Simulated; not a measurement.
## RbCaH3 (Pm-3m): the dielectric response by several routes

Aim: the electronic dielectric constant of RbCaH3 (Pm-3m) by perturbation theory and the RPA step of G0W0.

Method: linear response on PBE, plane waves, PAW.

### Step 1. Set-up

It takes space group Pm-3m (No. 221, cubic). The conventional cell has a = 4.547 Å, b = 4.547 Å, c = 4.547 Å, α = 90.00°, β = 90.00°, γ = 90.00°. Nearest to Rb lie 12 H at 3.22 Å. Nearest to Ca lie 6 H at 2.27 Å. Nearest to H lie 2 Ca at 2.27 Å and 8 H at 3.22 Å and 4 Rb at 3.22 Å. Farther neighbours are not listed.

Coordinates:

```cif
data_structure
_symmetry_space_group_name_H-M 'Pm-3m'
_symmetry_Int_Tables_number 221
_cell_length_a 4.5470
_cell_length_b 4.5470
_cell_length_c 4.5470
_cell_angle_alpha 90.000
_cell_angle_beta 90.000
_cell_angle_gamma 90.000
_cell_volume 94.01
loop_
_atom_site_label
_atom_site_type_symbol
_atom_site_symmetry_multiplicity
_atom_site_Wyckoff_symbol
_atom_site_fract_x
_atom_site_fract_y
_atom_site_fract_z
_atom_site_occupancy
Rb1 Rb 1 a 0.00000 0.00000 0.00000 1
Ca1 Ca 1 b 0.50000 0.50000 0.50000 1
H1 H 3 c 0.00000 0.50000 0.50000 1
```

The cell and positions come from the Crystallography Open Database and are kept as given unless a step says otherwise. The default PAW set here is soft_2. Its files were made with PBE.

### Step 2. Response to a homogeneous field

The response to a uniform field gives ε∞, a yardstick for the screening that GW builds on its mesh.

This step: dielectric response by perturbation theory, PBE, plane waves, PAW.

Input file input.yaml:

```yaml
crystal:
  lattice:
    - [4.547, 0.0, 0.0]
    - [0.0, 4.547, 0.0]
    - [0.0, 0.0, 4.547]
  atoms:
    - { symbol: Rb, position: [0.0, 0.0, 0.0] }
    - { symbol: Ca, position: [0.5, 0.5, 0.5] }
    - { symbol: H, position: [0.0, 0.5, 0.5] }
    - { symbol: H, position: [0.5, 0.0, 0.5] }
    - { symbol: H, position: [0.5, 0.5, 0.0] }
kpoints:
  mp_grid: { grid: [6, 6, 6] }
hamiltonian:
  xc: pbe
scf:
  occupations: { method: fixed }
dielectric: {}
```

Started as:

```sh
$ dft run input.yaml --threads 3 --pin off --max-ram 64512MiB --backend cuda --events-out ev --progress --plain --runs-dir out --devices 1 --max-vram 24GiB  # rebuilt from the run's record
```

Numbers of over 12 decimals in the logs are rounded to 6 here.

Log:

```text
GPUs: using 1 of 1 available (devices: 1).
Engine: dft, x86_64-unknown-linux-gnu
Pseudopotentials: kind: paw
Pseudopotential: Rb, paw, valence charge 9, recommended cutoff 420 eV (normal), Rb.paw
Pseudopotential: Ca, paw, valence charge 10, recommended cutoff 420 eV (normal), Ca.paw
Pseudopotential: H, paw, valence charge 1, recommended cutoff 420 eV (normal), H.paw
Functional definition: PBE
  parameter kappa = 0.804
  parameter beta = 0.066725
  exchange = pbe_x(kappa = kappa, mu = beta*pi^2/3)
  correlation = pbe_c(beta = beta)
device memory: the entry about to start is reckoned to put 1.3 GiB on a device that reports 73.0 GiB free (of which the cap on the GPU budget leaves the run 24.0 GiB)
GPU FFT provider: cuFFT
GPU libraries: cuBLAS 13.8.2, cuFFT 12.4.0, cuSOLVER 12.3.4
Crystal: 5 atoms, lattice volume = 94.010 Å³
Basis set: ecut = 420 eV, 1839 PW (Γ), exchange–correlation on 64×64×64 points (8 copies of the dense FFT grid, shifted against one another)
Bands: 16, of which v1, the nominal top of the filled ones, is band 11 counted from 1 (10 counted from 0)
Symmetry: 48 space group operations
k-points: 40 of 216 (irreducible under 8 space group operations, time reversal used)
Non-local potential: Rb, projectors of the file, l = 0: 3, l = 1: 2, l = 2: 2
Non-local potential: Ca, projectors of the file, l = 0: 3, l = 1: 2, l = 2: 2
Non-local potential: H, projectors of the file, l = 0: 2, l = 1: 1
PAW form: soft (Blöchl's): semilocal exchange-correlation on the pseudo side does not see the compensation charge
PAW one-centre angular grid: Rb, 110 points (default); XC on 64 Gauss nodes
PAW one-centre angular grid: Ca, 110 points (default); XC on 64 Gauss nodes
PAW one-centre angular grid: H, 110 points (default); XC on 64 Gauss nodes
Initial density: superposition of atomic densities (neutral atoms: chi_scale 0, normalization atom), corrected by the library's trained network
Initial wavefunctions: pseudopotential atomic-orbital guess
GPU buffer pool allocated for 32768 grid points (all kernels)
GPU transforms: local potential and band sums: pruned to the plane-wave sphere, on 32×32×32
Functional: x = pbe(κ = 0.804, μ = 0.219515), c = pbe(β = 0.066725)
SCF iter   1: F=—  HF=-5133.748947 eV  |F-HF|=—  |Δ(HF+E_count)|=         —  Δρ=9.12e-4  dr2=1.06e-3  ethr=1.77e-3  ⟨swp⟩=4.8  Hψ=3069  notcnv=0  defer=81
preconditioner: auto → Resta (q_TF=auto, 2.142 Å⁻¹)  ε∞=2.6  [insulator: Δε(μ)=3.267 eV  Ē_g=10.601 eV  n_scr=18 (ndim 8)  ℏωp=13.3 eV  f_vac=0.000  ε∞_Penn≈2.6]
SCF iter   2: F=—  HF=-5133.749396 eV  |F-HF|=—  |Δ(HF+E_count)|=   4.49e-4  Δρ=4.82e-4  dr2=2.65e-4  ethr=4.82e-6  ⟨swp⟩=2.8  Hψ=1583  notcnv=0  defer=110
SCF iter   3: F=—  HF=-5133.749437 eV  |F-HF|=—  |Δ(HF+E_count)|=   4.09e-5  Δρ=9.34e-5  dr2=7.57e-6  ethr=1.21e-6  ⟨swp⟩=3.0  Hψ=1003  notcnv=0  defer=113
SCF iter   4: F=—  HF=-5133.749453 eV  |F-HF|=—  |Δ(HF+E_count)|=   1.62e-5  Δρ=1.89e-5  dr2=3.31e-7  ethr=3.44e-8  ⟨swp⟩=2.3  Hψ=791  notcnv=0  defer=78
SCF iter   5: F=—  HF=-5133.749500 eV  |F-HF|=—  |Δ(HF+E_count)|=   4.70e-5  Δρ=4.11e-6  dr2=1.41e-8  ethr=1.50e-9  ⟨swp⟩=2.5  Hψ=916  notcnv=0  defer=47
SCF iter   6: F=—  HF=-5133.749500 eV  |F-HF|=—  |Δ(HF+E_count)|=   4.22e-8  Δρ=5.58e-7  dr2=3.15e-10  ethr=6.42e-11  ⟨swp⟩=2.0  Hψ=837  notcnv=0  defer=47
SCF iter   7: F=-5133.749500 eV  HF=-5133.749500 eV  |F-HF|=1.82e-11  |Δ(HF+E_count)|=   1.23e-9  Δρ=9.03e-8  dr2=6.39e-12  ethr=1.00e-12  ⟨swp⟩=10.0  Hψ=3791  notcnv=0
SCF 1 converged in 7 iterations: F = -5133.749500 eV  dr2 = 6.39e-12
  greatest PAW one-centre occupation: 0.995 electrons in one spin orbital (limit 2), on the Ca atom at site 1 (counted from 0), in its partial waves of l = 0
the response reads at least the filled bands of the reference SCF and the lowest empty band at each k-point, and that SCF's band table does not vouch for those bands. The notice of the band table in this run's record says why
device memory: the entry about to start is reckoned to put 0.1 GiB on a device that reports 70.1 GiB free (of which the cap on the GPU budget leaves the run 24.0 GiB)
device memory: the entry about to start is reckoned to put 0.9 GiB on a device that reports 70.1 GiB free (of which the cap on the GPU budget leaves the run 24.0 GiB)
DFPT response loops at Γ: preconditioner auto → none (the input reference at scf.mixing.eps_inf says where Resta's filter doesn't serve); β = 0.50; Broyden in place of MSR1
SCF converged after 7 iterations
Free energy (F): -5133.749500 eV
Harris-Foulkes:  -5133.749500 eV  (|F-HF|=1.82e-11)
Internal energy: -5133.749500 eV  (E = F + TS)
E sigma→0 (E₀):  -5133.749500 eV
Fermi energy:    1.989693 eV
--- Per-component energies (eV) ---
  E_band       = -260.967255
  E_kinetic    = 510.498078
  E_local      = -1418.981918  (includes V_loc(G=0)·N_el)
  E_nonlocal   = 240.599909
  E_hartree    = 426.815100
  E_xc         = -295.332093
  E_vxc        = -343.548944  (∫ρ·V_xc dr)
  E_paw        = -3477.677790  (= ΣΔE_a)
  E_vpaw       = -103.161111  (= ΣTr[D̂ρ^β])
  E_aug_tail   = -0.003438  (compensation charges beyond the density's cutoff)
  E_ewald      = -1119.667348
  E_smearing   = -0.000000  (= −TS)
  E_closure    = 0.000000  (closes the sum)
  Σ components = -5133.749500   (vs F -5133.749500, Δ=0.00e0)
--- Band table (eV; the first three rows and the last of 40) ---
  k-point 0: bands = [... 7 lower, -7.3382, -0.6736, 1.6455, 1.6455, 8.1865, 8.1865, 8.1865, 9.5347, ... 1 higher]
  k-point 1: bands = [... 7 lower, -7.3352, -0.4550, 1.6681, 1.6979, 8.0438, 8.0438, 8.2515, 8.6113, ... 1 higher]
  k-point 2: bands = [... 7 lower, -7.3292, 0.0987, 1.5727, 1.8095, 7.8064, 7.8064, 8.0142, 8.2931, ... 1 higher]
  k-point 39: bands = [... 7 lower, -7.4557, 1.8076, 1.8076, 1.8076, 6.5216, 6.5216, 6.5216, 7.8657, ... 1 higher]
--- Dielectric response (ions clamped): 1 representative field direction + reference, on 40 of 216 k-points (Σ response iterations 8) ---
  k mesh reduced under 8 symmetry operations, with k and −k counted as one. Each operation leaves every solved perturbation unchanged. A smaller set is not considered because the run solves the response to a homogeneous field
  ε∞ (high-frequency dielectric tensor):
        3.144040     0.000000     0.000000
        0.000000     3.144040     0.000000
       -0.000000     0.000000     3.144040
  Born effective charges Z* (e; rows j = field, columns β = displacement):
    site 0:
         1.12129   -0.00000   -0.00000
         0.00000    1.12129    0.00000
        -0.00000    0.00000    1.12129
    site 1:
         1.79380   -0.00000    0.00000
         0.00000    1.79380    0.00000
         0.00000    0.00000    1.79380
    site 2:
        -1.16794    0.00000    0.00000
        -0.00000   -0.87358    0.00000
         0.00000    0.00000   -0.87358
    site 3:
        -0.87358    0.00000    0.00000
        -0.00000   -1.16794    0.00000
         0.00000    0.00000   -0.87358
    site 4:
        -0.87358    0.00000    0.00000
        -0.00000   -0.87358    0.00000
         0.00000    0.00000   -1.16794
  Z* charge neutrality: 3.030e-5 e pre-enforcement
  k-mesh period / interband length: 27.3 Å / 1.28 Å = 21.24 at k = (0.0000, -0.5000, -0.5000), direct gap 3.281 eV — 14 or more, which is no proof of convergence
```

The job ended after 4.5 s (1 × NVIDIA H100 80GB HBM3 (shared by 3 runs) with 3 threads of AMD EPYC 7R13 (Zen 3), shared host; peak memory 1.1 GiB).

One over ε∞ averages 0.32, somewhat over the quarter of exact exchange in PBE0.

High-frequency dielectric tensor:

```
3.14 0.00 0.00
0.00 3.14 0.00
0.00 0.00 3.14
```

Born effective charge (e), principal values of the symmetric part by kind of site:

```
atom  atoms with these values    low  middle   high   mean
 Rb1                        1   1.12    1.12   1.12   1.12
 Ca2                        1   1.79    1.79   1.79   1.79
  H3                        3  -1.17   -0.87  -0.87  -0.97
```

In full for H3:

```
-1.17  0.00  0.00
 0.00 -0.87  0.00
 0.00  0.00 -0.87
```

### Step 3. RPA screening from the G0W0 run

G0W0 replaces the xc potential by the self-energy, built once from these orbitals. Only a window of levels is corrected, while the sums run over the empty bands that the input names.

This step: G0W0 on PBE, plane waves, PAW.

input.yaml, the sections that differ from step 2:

```yaml
kpoints:
  mp_grid: { grid: [4, 4, 4] }
gw:
  n_empty_bands: 603
  ecut_chi: 200.0
  qp_bands: [v2, c2]
  qp_kpoints: band_edges
  screening: { model: contour_deformation }
# crystal, hamiltonian, scf: as in step 2
# dielectric: removed
```

Log:

```text
GPUs: using 1 of 1 available (devices: 1).
[...]
GPU FFT provider: cuFFT
GPU libraries: cuBLAS 13.8.2, cuFFT 12.4.0, cuSOLVER 12.3.4
Crystal: 5 atoms, lattice volume = 94.010 Å³
Basis set: ecut = 420 eV, 1839 PW (Γ)
Bands: 16, of which v1, the nominal top of the filled ones, is band 11 counted from 1 (10 counted from 0)
Symmetry: 48 space group operations
[...]
k-points: 10 of 64
[...]
1    13      7.9183    -6.3700    -5.1986   -13.2742  0.7687     9.7026     9.6239  root
[...]
9    10      1.8078   -14.4735     2.1500   -10.6545  0.7606     0.0758     0.1387  root
     9    11      1.8078   -14.4735     2.1500   -10.6545  0.7606     0.0758     0.1387  root
     9    12      6.5215    -5.4440    -4.1675   -10.7956  0.7979     7.7316     7.7057  root
     9    13      6.5215    -5.4440    -4.1675   -10.7956  0.7979     7.7316     7.7057  root
[key lines of the parts left out:]
SCF converged after 6 iterations
Free energy (F): -5133.749242 eV
Fermi energy:    1.989825 eV
```

Wall time 18 s (1 × NVIDIA H100 80GB HBM3 (shared by 3 runs) with 3 threads); peak memory 1.9 GiB; 25 s of CPU time.

This step gave:

```
bands summed                                 : 614
RPA ε∞ on this mesh (eigenvalues)            : 2.876, 2.876, 2.876
plane waves in the screening matrix          : 619
G0W0 gap on the mesh                         : 5.738 eV
k of the valence top                         : 0, 0, -0.5
k of the conduction bottom                   : 0, -0.5, -0.5
starting gap on the mesh                     : 3.281 eV
least direct G0W0 gap on the computed points : 5.789 eV
```

The gap on the mesh goes from 3.28 eV to 5.74 eV, a correction of +2.46 eV, though a band edge has moved to another state.

Mean over the mesh in bins of 0.25 1/Å. Static inverse dielectric function, diagonal against length of q+G:

```
length of q+G (Å⁻¹)  static inverse dielectric function, diagonal
               0.35                                         0.374
               0.53                                         0.403
               0.80                                         0.455
               1.05                                         0.510
               1.24                                         0.551
               1.51                                         0.613
               1.79                                         0.670
               2.00                                         0.712
               2.24                                         0.756
               2.50                                         0.803
               2.77                                         0.841
               3.01                                         0.871
               3.24                                         0.893
               3.52                                         0.913
               3.77                                         0.927
               4.00                                         0.938
               4.24                                         0.947
               4.50                                         0.955
               4.75                                         0.962
               5.00                                         0.967
               5.25                                         0.972
               5.50                                         0.976
               5.74                                         0.979
               6.00                                         0.983
               6.25                                         0.985
               6.49                                         0.988
               6.75                                         0.990
               7.00                                         0.992
               7.18                                         0.993
```

### Step 4. The values together

Times are wall times on 1 × NVIDIA H100 80GB HBM3 (shared by 3 runs) with 3 threads of AMD EPYC 7R13 (Zen 3), shared host, good to a factor of about two.

```
                                          method   mesh  ε∞, low  middle  high  mean   time
perturbation theory (local fields and xc kernel)  6×6×6     3.14    3.14  3.14  3.14  4.5 s
           RPA with local fields, on the GW mesh  4×4×4     2.88    2.88  2.88  2.88   18 s
```

### Step 5. What came out

```json
{"perturbation theory (local fields and xc kernel)": "3.14, 3.14, 3.14", "RPA with local fields, on the GW mesh": "2.88, 2.88, 2.88"}
```

Mean Born effective charge: Rb1 1.12, Ca2 1.79, H3 -0.97 e. The RPA values on the 4×4×4 mesh average 0.91 times those of perturbation theory (means 2.88 and 3.14). Without the xc kernel RPA should lie a little lower, as the mean does. PBE usually puts the gap too low, which tends to raise ε∞. Ions are clamped, so the lattice part of the static constant is not in these numbers.

[Paths, hosts, dates, memory and timing lines, banners, echoed tables and standing remarks are left out of the program output.]

[Logs are printed without paths, hosts, clocks, repeated set-up lines and the standing remarks that a program may print on its own settings, such as how far it seeks lower states.]

[Runs of the session that timed out or met a known fault of the program may be left out.]

[Cells called generated may have been cut or substituted from an entry of the Crystallography Open Database or the Materials Project.]

[Hosts, paths, dates, database ids (printed as entryN), source tags and the programs' standing remarks are cut or masked in the printed files.]
